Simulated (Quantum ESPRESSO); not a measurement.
**NdMg3: parallel and opposed starts**

Aim: find out which collinear order of NdMg3 costs least.

Calculated with Quantum ESPRESSO 7.5; PBE; plane waves with SSSP 1.3 efficiency PBE potentials, no spin-orbit coupling.

## (1) Set-up

The structure is cubic, space group Fm-3m (No. 225). The conventional cell has a = 7.391 Å, b = 7.391 Å, c = 7.391 Å, α = 90.00°, β = 90.00°, γ = 90.00°. Nearest to Nd lie 8 Mg at 3.20 Å. Mg has 8 Mg at 3.20 Å nearest. Nearest to Mg lie 4 Nd at 3.20 Å and 4 Mg at 3.20 Å. Farther neighbours are not listed.

The cell comes from the Crystallography Open Database.

## (2) Run 1, typed as ferro +

The signs are those of the starting moments on the seeded atoms, the atoms that are given a moment.

pw.in

```
&CONTROL
  calculation = 'scf'
  prefix = 'pwscf'
  outdir = './tmp'
  pseudo_dir = './pseudo'
  disk_io = 'nowf'
/
&SYSTEM
  ibrav = 0
  celldm(1) = 8
  nat = 4
  ntyp = 2
  ecutwfc = 50
  ecutrho = 400
  nbnd = 19
  occupations = 'smearing'
  smearing = 'fd'
  degauss = 0.00734986
  nspin = 2
  starting_magnetization(1) = 0.2143
  starting_magnetization(2) = 0
/
&ELECTRONS
  conv_thr = 8d-09
  electron_maxstep = 150
  mixing_beta = 0.3
/
ATOMIC_SPECIES
Nd    144.2420 Nd.paw.z_14.atompaw.wentzcovitch.v1.2.upf
Mg     24.3050 Mg.pbe-n-kjpaw_psl.0.3.0.UPF
CELL_PARAMETERS alat
   0.0000000000000    0.8729353616943    0.8729353616943
   0.8729353616943    0.0000000000000    0.8729353616943
   0.8729353616943    0.8729353616943    0.0000000000000
ATOMIC_POSITIONS crystal
Nd      0.0000000000    0.0000000000    0.0000000000
Mg      0.5000000000    0.5000000000    0.5000000000
Mg      0.2500000000    0.2500000000    0.2500000000
Mg      0.7500000000    0.7500000000    0.7500000000
K_POINTS automatic
6 6 6 0 0 0
```

On the command line:

```sh
$ OMP_NUM_THREADS=1 mpirun -n 2 pw.x -nk 2 -in pw.in > pw.out
```

The program printed:

```text
Program PWSCF v.7.5 starts

     file Nd.paw.z_14.atompaw.wentzcovitch.v1.2.upf: wavefunction(s)  6S 0P 5D 0D 0F renormalized
     file Mg.pbe-n-kjpaw_psl.0.3.0.UPF: wavefunction(s)  3S renormalized
     Message from routine setup:
     using ibrav=0 with symmetry is DISCOURAGED, use correct ibrav instead

     K-points division:     npool     =       2
     Subspace diagonalization in iterative solution of the eigenvalue problem:

     G-vector sticks info
     --------------------
     sticks:   dense  smooth     PW     G-vecs:    dense   smooth      PW
     Sum        2713    1345    379                92217    32647    5029

     Using Slab Decomposition

     bravais-lattice index     =            0
     lattice parameter (alat)  =       8.0000  a.u.
     unit-cell volume          =     681.1554 (a.u.)^3
     number of atoms/cell      =            4
     number of atomic types    =            2
     number of electrons       =        20.00
     number of Kohn-Sham states=           19
     kinetic-energy cutoff     =      50.0000  Ry
     charge density cutoff     =     400.0000  Ry
     scf convergence threshold =      8.0E-09
     mixing beta               =       0.3000
     number of iterations used =            8  plain     mixing
     Exchange-correlation= SLA  PW   PBX  PBC
                           (   1   4   3   4   0   0   0)

     celldm(1)=   8.000000  celldm(2)=   0.000000  celldm(3)=   0.000000
     celldm(4)=   0.000000  celldm(5)=   0.000000  celldm(6)=   0.000000

     crystal axes: (cart. coord. in units of alat)
               a(1) = (   0.000000   0.872935   0.872935 )
               a(2) = (   0.872935   0.000000   0.872935 )
               a(3) = (   0.872935   0.872935   0.000000 )

     reciprocal axes: (cart. coord. in units 2 pi/alat)
               b(1) = ( -0.572780  0.572780  0.572780 )
               b(2) = (  0.572780 -0.572780  0.572780 )
               b(3) = (  0.572780  0.572780 -0.572780 )

     PseudoPot. # 1 for Nd read from file:
     Nd.paw.z_14.atompaw.wentzcovitch.v1.2.upf
     Pseudo is Projector augmented-wave + core cor, Zval = 14.0
     Generated using ATOMPAW code
     Shape of augmentation charge: BESSEL
     Using radial grid of 1105 points,  8 beta functions with:
                l(1) =   0
                l(2) =   0
                l(3) =   1
                l(4) =   1
                l(5) =   2
                l(6) =   2
                l(7) =   3
                l(8) =   3
     Q(r) pseudized with 0 coefficients

     PseudoPot. # 2 for Mg read from file:
     Mg.pbe-n-kjpaw_psl.0.3.0.UPF
     Pseudo is Projector augmented-wave + core cor, Zval =  2.0
     Generated using "atomic" code by A. Dal Corso  v.5.0.99 svn rev. 10869
     Shape of augmentation charge: PSQ
     Using radial grid of 1129 points,  4 beta functions with:
                l(1) =   0
                l(2) =   0
                l(3) =   1
                l(4) =   1
     Q(r) pseudized with 0 coefficients

     atomic species   valence    mass     pseudopotential
     Nd               14.00   144.24200     Nd( 1.00)
     Mg                2.00    24.30500     Mg( 1.00)

     Starting magnetic structure
     atomic species   magnetization
     Nd              0.214
     Mg              0.000

     48 Sym. Ops., with inversion, found

   Cartesian axes

     site n.     atom                  positions (alat units)
         1        Nd     tau(   1) = (   0.0000000   0.0000000   0.0000000  )
         2        Mg     tau(   2) = (   0.8729354   0.8729354   0.8729354  )
         3        Mg     tau(   3) = (   0.4364677   0.4364677   0.4364677  )
         4        Mg     tau(   4) = (   1.3094030   1.3094030   1.3094030  )

     number of k points=    16  Fermi-Dirac smearing, width (Ry)=  0.0073
                       cart. coord. in units 2pi/alat
        k(    1) = (   0.0000000   0.0000000   0.0000000), wk =   0.0046296
        k(    2) = (   0.0954633   0.0954633  -0.0954633), wk =   0.0370370
        k(    3) = (   0.1909267   0.1909267  -0.1909267), wk =   0.0370370
        k(    4) = (  -0.2863900  -0.2863900   0.2863900), wk =   0.0185185
        k(    5) = (   0.1909267  -0.0000000   0.0000000), wk =   0.0277778
        [... 11 further k-points ...]

     Dense  grid:    92217 G-vectors     FFT dimensions: (  64,  64,  64)

     Smooth grid:    32647 G-vectors     FFT dimensions: (  45,  45,  45)

     Generating pointlists ...
     new r_m :   0.3118 (alat units)  2.4947 (a.u.) for type    1
     new r_m :   0.3118 (alat units)  2.4947 (a.u.) for type    2

     Initial potential from superposition of free atoms

     starting charge      19.9910, renormalised to      20.0000
     Starting wfcs are   44 randomized atomic wfcs
     Checking if some PAW data can be deallocated...

     Self-consistent Calculation

     iteration #  1     ecut=    50.00 Ry     beta= 0.30
     Davidson diagonalization with overlap
     ethr =  1.00E-02,  avg # of iterations =  2.0

     total energy              =    -634.71845217 Ry
     estimated scf accuracy    <       7.31505062 Ry

     total magnetization       =     7.03 Bohr mag/cell
     absolute magnetization    =     7.03 Bohr mag/cell

     iteration #  2     ecut=    50.00 Ry     beta= 0.30
     Davidson diagonalization with overlap
     ethr =  1.00E-02,  avg # of iterations =  6.1

     total energy              =    -638.98656259 Ry
     estimated scf accuracy    <      14.26450320 Ry

     total magnetization       =     0.46 Bohr mag/cell
     absolute magnetization    =     0.46 Bohr mag/cell

     iteration #  3     ecut=    50.00 Ry     beta= 0.30
     Davidson diagonalization with overlap
     ethr =  1.00E-02,  avg # of iterations =  2.2

     total energy              =    -637.65894746 Ry
     estimated scf accuracy    <       7.68485488 Ry

     total magnetization       =     0.63 Bohr mag/cell
     absolute magnetization    =     0.64 Bohr mag/cell

     [... further iterations left out ...]

     iteration # 29     ecut=    50.00 Ry     beta= 0.30
     Davidson diagonalization with overlap
     ethr =  9.73E-11,  avg # of iterations =  3.5

     total energy              =    -638.25391159 Ry
     estimated scf accuracy    <       0.00000002 Ry

     total magnetization       =     3.58 Bohr mag/cell
     absolute magnetization    =     3.64 Bohr mag/cell

     iteration # 30     ecut=    50.00 Ry     beta= 0.30
     Davidson diagonalization with overlap
     ethr =  9.21E-11,  avg # of iterations =  2.4

     total energy              =    -638.25391160 Ry
     estimated scf accuracy    <       0.00000001 Ry

     total magnetization       =     3.58 Bohr mag/cell
     absolute magnetization    =     3.64 Bohr mag/cell

     iteration # 31     ecut=    50.00 Ry     beta= 0.30
     Davidson diagonalization with overlap
     ethr =  7.40E-11,  avg # of iterations =  1.2

     total energy              =    -638.25391160 Ry
     estimated scf accuracy    <          9.2E-09 Ry

     total magnetization       =     3.58 Bohr mag/cell
     absolute magnetization    =     3.64 Bohr mag/cell

     iteration # 32     ecut=    50.00 Ry     beta= 0.30
     Davidson diagonalization with overlap
     ethr =  4.58E-11,  avg # of iterations =  2.1

     Magnetic moment per site  (integrated on atomic sphere of radius R)
     atom   1 (R=0.312)  charge= 11.8061  magn=  3.3944
     atom   2 (R=0.312)  charge=  1.0782  magn= -0.0192
     atom   3 (R=0.312)  charge=  1.1623  magn=  0.0210
     atom   4 (R=0.312)  charge=  1.1623  magn=  0.0210

     End of self-consistent calculation

     [... lines left out ...]
     the Fermi energy is     6.2599 ev

!    total energy              =    -638.25391160 Ry
     total all-electron energy =     -1739.416538 Ry
     estimated scf accuracy    <          4.6E-10 Ry
     smearing contrib. (-TS)   =      -0.03394088 Ry
     internal energy E=F+TS    =    -638.21997072 Ry

     The total energy is F=E-TS. E is the sum of the following terms:
     one-electron contribution =     -52.68080282 Ry
     hartree contribution      =      37.72608433 Ry
     xc contribution           =     -19.03968120 Ry
     ewald contribution        =     -80.62180701 Ry
     one-center paw contrib.   =    -523.60376402 Ry

     total magnetization       =     3.58 Bohr mag/cell
     absolute magnetization    =     3.64 Bohr mag/cell

     convergence has been achieved in  32 iterations

=------------------------------------------------------------------------------=
   JOB DONE.
=------------------------------------------------------------------------------=
```

It took 1.8 min on 2 MPI ranks of Intel Xeon 6975P-C (Granite Rapids), shared host; peak memory 1.1 GiB; 3.5 min of CPU time.

Spin moment in the atom's sphere by atom:

```
atom  spin moment in the atom's sphere (μB)
 Nd1                                   3.39
 Mg2                                  -0.02
 Mg3                                   0.02
 Mg4                                   0.02
```

Read from the output:

| Quantity | Value |
| --- | --- |
| smearing term TS | 0.4618 eV |
| magnetization | 3.584 μB |
| absolute magnetization | 3.636 μB |
| final state | ferromagnetic |

## (3) Run 2 (antiferro q=(0,1/2,1/2) +−)

The cell is doubled to 8 atoms to hold this order. The wavevector q is in fractions of the reciprocal vectors of the crystal's primitive cell, as the cells of these inputs are built from it; moments change sign between cells as cos(2π q·R).

pw.in

```
&CONTROL
  calculation = 'scf'
  prefix = 'pwscf'
  outdir = './tmp'
  pseudo_dir = './pseudo'
  disk_io = 'nowf'
/
&SYSTEM
  ibrav = 0
  celldm(1) = 8
  nat = 8
  ntyp = 3
  ecutwfc = 50
  ecutrho = 400
  nbnd = 30
  occupations = 'smearing'
  smearing = 'fd'
  degauss = 0.00734986
  nspin = 2
  starting_magnetization(1) = 0.2143
  starting_magnetization(2) = -0.2143
  starting_magnetization(3) = 0
/
&ELECTRONS
  conv_thr = 1.6d-08
  electron_maxstep = 150
  mixing_beta = 0.3
/
ATOMIC_SPECIES
Nd1   144.2420 Nd.paw.z_14.atompaw.wentzcovitch.v1.2.upf
Nd2   144.2420 Nd.paw.z_14.atompaw.wentzcovitch.v1.2.upf
Mg     24.3050 Mg.pbe-n-kjpaw_psl.0.3.0.UPF
CELL_PARAMETERS alat
   0.0000000000000    0.8729353616943    0.8729353616943
   1.7458707233886    0.0000000000000    1.7458707233886
   1.7458707233886    0.8729353616943    0.8729353616943
ATOMIC_POSITIONS crystal
Nd1     0.0000000000    0.0000000000    0.0000000000
Nd2     0.0000000000    0.5000000000    0.0000000000
Mg      0.5000000000    0.0000000000    0.5000000000
Mg      0.5000000000    0.5000000000    0.5000000000
Mg      0.2500000000    0.0000000000    0.2500000000
Mg      0.2500000000    0.5000000000    0.2500000000
Mg      0.7500000000    0.0000000000    0.7500000000
Mg      0.7500000000    0.5000000000    0.7500000000
K_POINTS automatic
6 3 6 0 0 0
```

The program printed:

```text
     [... lines left out ...]
Program PWSCF v.7.5 starts
     [... lines left out ...]
     number of atoms/cell      =            8
     [... lines left out ...]
     number of electrons       =        40.00
     number of Kohn-Sham states=           30
     kinetic-energy cutoff     =      50.0000  Ry
     charge density cutoff     =     400.0000  Ry
     scf convergence threshold =      1.6E-08
     [... lines left out ...]
     16 Sym. Ops., with inversion, found
     [... lines left out ...]
     number of k points=    20  Fermi-Dirac smearing, width (Ry)=  0.0073
     [... lines left out ...]
     iteration # 73     ecut=    50.00 Ry     beta= 0.30
     [... lines left out ...]
[key lines of the parts left out:]
total energy              =   -1276.52884551 Ry
total magnetization       =     0.03 Bohr mag/cell
```

Elapsed: 19 min, on 2 MPI ranks; peak memory 2.2 GiB.

Residual by cycle:

cycle, log10 residual and a bar from the least value:
```
        1        2.3 ##############################
        7        2.2 ##############################
       14        2.3 ##############################
       20        0.8 ########################
       27       -0.7 ##################
       33       -0.7 ##################
       40       -1.1 #################
       46       -3.4 ########
       53       -3.7 #######
       59       -3.7 #######
       66       -5.4 
       72       -5.4
```

The run was cut off at its time limit.

After 72 cycles the residual stands at 3.8e-6.

## (4) Run 3 (antiferro q=(0,0,1/2) +−)

The cell is doubled to 8 atoms to hold this order.

pw.in

```
&CONTROL
  calculation = 'scf'
  prefix = 'pwscf'
  outdir = './tmp'
  pseudo_dir = './pseudo'
  disk_io = 'nowf'
/
&SYSTEM
  ibrav = 0
  celldm(1) = 8
  nat = 8
  ntyp = 3
  ecutwfc = 50
  ecutrho = 400
  nbnd = 30
  occupations = 'smearing'
  smearing = 'fd'
  degauss = 0.00734986
  nspin = 2
  starting_magnetization(1) = 0.2143
  starting_magnetization(2) = -0.2143
  starting_magnetization(3) = 0
/
&ELECTRONS
  conv_thr = 1.6d-08
  electron_maxstep = 150
  mixing_beta = 0.3
/
ATOMIC_SPECIES
Nd1   144.2420 Nd.paw.z_14.atompaw.wentzcovitch.v1.2.upf
Nd2   144.2420 Nd.paw.z_14.atompaw.wentzcovitch.v1.2.upf
Mg     24.3050 Mg.pbe-n-kjpaw_psl.0.3.0.UPF
CELL_PARAMETERS alat
   0.0000000000000    0.8729353616943    0.8729353616943
   0.8729353616943    0.0000000000000    0.8729353616943
   1.7458707233886    1.7458707233886    0.0000000000000
ATOMIC_POSITIONS crystal
Nd1     0.0000000000    0.0000000000    0.0000000000
Nd2     0.0000000000    0.0000000000    0.5000000000
Mg      0.5000000000    0.5000000000    0.2500000000
Mg      0.5000000000    0.5000000000    0.7500000000
Mg      0.2500000000    0.2500000000    0.1250000000
Mg      0.2500000000    0.2500000000    0.6250000000
Mg      0.7500000000    0.7500000000    0.3750000000
Mg      0.7500000000    0.7500000000    0.8750000000
K_POINTS automatic
6 6 3 0 0 0
```

The program printed:

```text
     [... lines left out ...]
Program PWSCF v.7.5 starts
     [... lines left out ...]
     number of atoms/cell      =            8
     [... lines left out ...]
     number of electrons       =        40.00
     number of Kohn-Sham states=           30
     kinetic-energy cutoff     =      50.0000  Ry
     charge density cutoff     =     400.0000  Ry
     scf convergence threshold =      1.6E-08
     [... lines left out ...]
     12 Sym. Ops., with inversion, found
     [... lines left out ...]
     number of k points=    16  Fermi-Dirac smearing, width (Ry)=  0.0073
     [... lines left out ...]
     iteration # 97     ecut=    50.00 Ry     beta= 0.30
     [... lines left out ...]
     Magnetic moment per site  (integrated on atomic sphere of radius R)
     atom   1 (R=0.312)  charge= 11.8095  magn=  3.4664
     atom   2 (R=0.312)  charge= 11.7997  magn= -3.4255
     atom   3 (R=0.312)  charge=  1.0781  magn= -0.0014
     atom   4 (R=0.312)  charge=  1.0781  magn= -0.0014
     atom   5 (R=0.312)  charge=  1.1607  magn=  0.0131
     atom   6 (R=0.312)  charge=  1.1604  magn=  0.0021
     atom   7 (R=0.312)  charge=  1.1604  magn=  0.0021
     atom   8 (R=0.312)  charge=  1.1607  magn=  0.0131
     [... lines left out ...]
     the Fermi energy is     6.2720 ev
!    total energy              =   -1276.52334731 Ry
     [... lines left out ...]
     estimated scf accuracy    <       0.00000002 Ry
     smearing contrib. (-TS)   =      -0.04936599 Ry
     [... lines left out ...]
     total magnetization       =     0.10 Bohr mag/cell
     absolute magnetization    =     7.78 Bohr mag/cell
     convergence has been achieved in  97 iterations
```

The job ended after 18 min (2 MPI ranks; peak memory 2.1 GiB; 35 min of CPU time).

(Continued in part 2 of 2.)

[Logs and program files are shortened in this print: banners, set-up blocks, solver, clock and traceback lines can be left out without a mark of their own.]

[Logs are printed without paths, hosts, clocks, repeated set-up lines and the standing remarks that a program may print on its own settings, such as how far it seeks lower states.]

[Hosts, paths, dates, database ids (printed as entryN), source tags and the programs' standing remarks are cut or masked in the printed files.]

[Where a cell is said to come from a database of computed structures, the database is the Materials Project.]
